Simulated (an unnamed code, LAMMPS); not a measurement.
# Settings and their price: glassy 67P2O5-33MgO (mol %) (80 atoms)

Density of this cell: 2.19 g/cm³. The cell holds 80 atoms: 20 P, 5 Mg and 55 O. Its edges and angles: a = 10.705 Å, b = 10.705 Å, c = 10.705 Å, α = 90.0°, β = 90.0°, γ = 90.0°. 80 atoms (20 P, 5 Mg, 55 O) placed at random at 2.19 g/cm³, melted at 4000 K for 10 ps at fixed volume with the Morse and Coulomb pair potential with partial charges (Pedone, Malavasi, Menziani, Cormack and Segre, J. Phys. Chem. B 110, 11780 (2006)). Quenched from 4000 K to 300 K at 25 K/ps and fixed volume, held 5 ps.

Geometry: as built.

Reference run: Kohn-Sham DFT, PBE, PAW (set soft_2), plane waves (unnamed code), cutoff 420 eV, Γ point, fixed occupations.

| Property | Result |
| --- | --- |
| r.m.s. force component | 1.699 eV/Å |
| pressure | 1.321 GPa |
| gap (highest filled to lowest empty level) | 1.909 eV |
| SCF cycles | 10 |
| time | 12 s on 4 threads of Intel Xeon 6975P-C (Granite Rapids), shared host |

Q: Estimate how much each variant changes the results, and its time and memory.
- norm-conserving potentials (1240 eV)
- dispersion D3(BJ)
- support functions low
- functional HSE06
- functional RPBE
- cutoff 500 eV

Differences are against the plane-wave reference (Kohn-Sham DFT, PBE, PAW (set soft_2), plane waves), whose r.m.s. force component is 1.70 eV/Å. Energies are set beside the reference only for runs with its functional, potentials and electron count. The program adds a Pulay correction for the finite basis to its stress, so pressure follows the cutoff otherwise than in a code without one. Times are for 4 threads of Intel Xeon 6975P-C (Granite Rapids), shared host. The reference's time includes ELF and grids, which some other runs skip.

| run | Δ force, r.m.s. (meV/Å) | share of r.m.s. force (%) | Δ energy (meV/atom) | Δ pressure (GPa) | Δ gap (eV) | cycles | time | host memory (GiB) |
| --- | --- | --- | --- | --- | --- | --- | --- | --- |
| reference | - | - | - | - | - | 10 | 12 s | 1.4 |
| norm-conserving potentials (1240 eV) | 14.1 | 0.830 | - | 0.0542 | -0.0323 | 13 | 47 s | 5.2 |
| dispersion D3(BJ) | 9.03 | 0.531 | - | -1.32 | 0 | 10 | 11 s | 1.4 |
| support functions low | 0.953 | 0.0561 | -5.71 | 0.017 | -8.0e-4 | 13 | 1.7 min | 2.6 |
| functional HSE06 | 356 | 21.0 | - | -5.20 | 1.80 | 18 | 2.3 min | 3.3 |
| functional RPBE | 89.3 | 5.25 | - | 2.60 | 0.0318 | 10 | 9.7 s | 1.4 |
| cutoff 500 eV | 1.18 | 0.0692 | -3.87 | 0.0214 | 0.001 | 10 | 13 s | 1.8 |

Among the changes of functional, dispersion, potentials or spin set against this reference, functional HSE06 moves the forces most, by 356 meV/Å r.m.s. (21 %). Among numerical settings the force difference runs from 0.95 meV/Å (support functions low) to 1.2 meV/Å (cutoff 500 eV). At 80 atoms the run with support functions low takes roughly 8.6 times the time of plane waves (whose run also made extra analyses, so the like-for-like ratio is larger), in 13 SCF cycles against 10. Differences between support functions and plane waves include what basis error the plane-wave run still has. The gap changes by +1.80 eV with HSE06. 

[Hosts, paths, dates, database ids (printed as entryN), source tags and the programs' standing remarks are cut or masked in the printed files.]
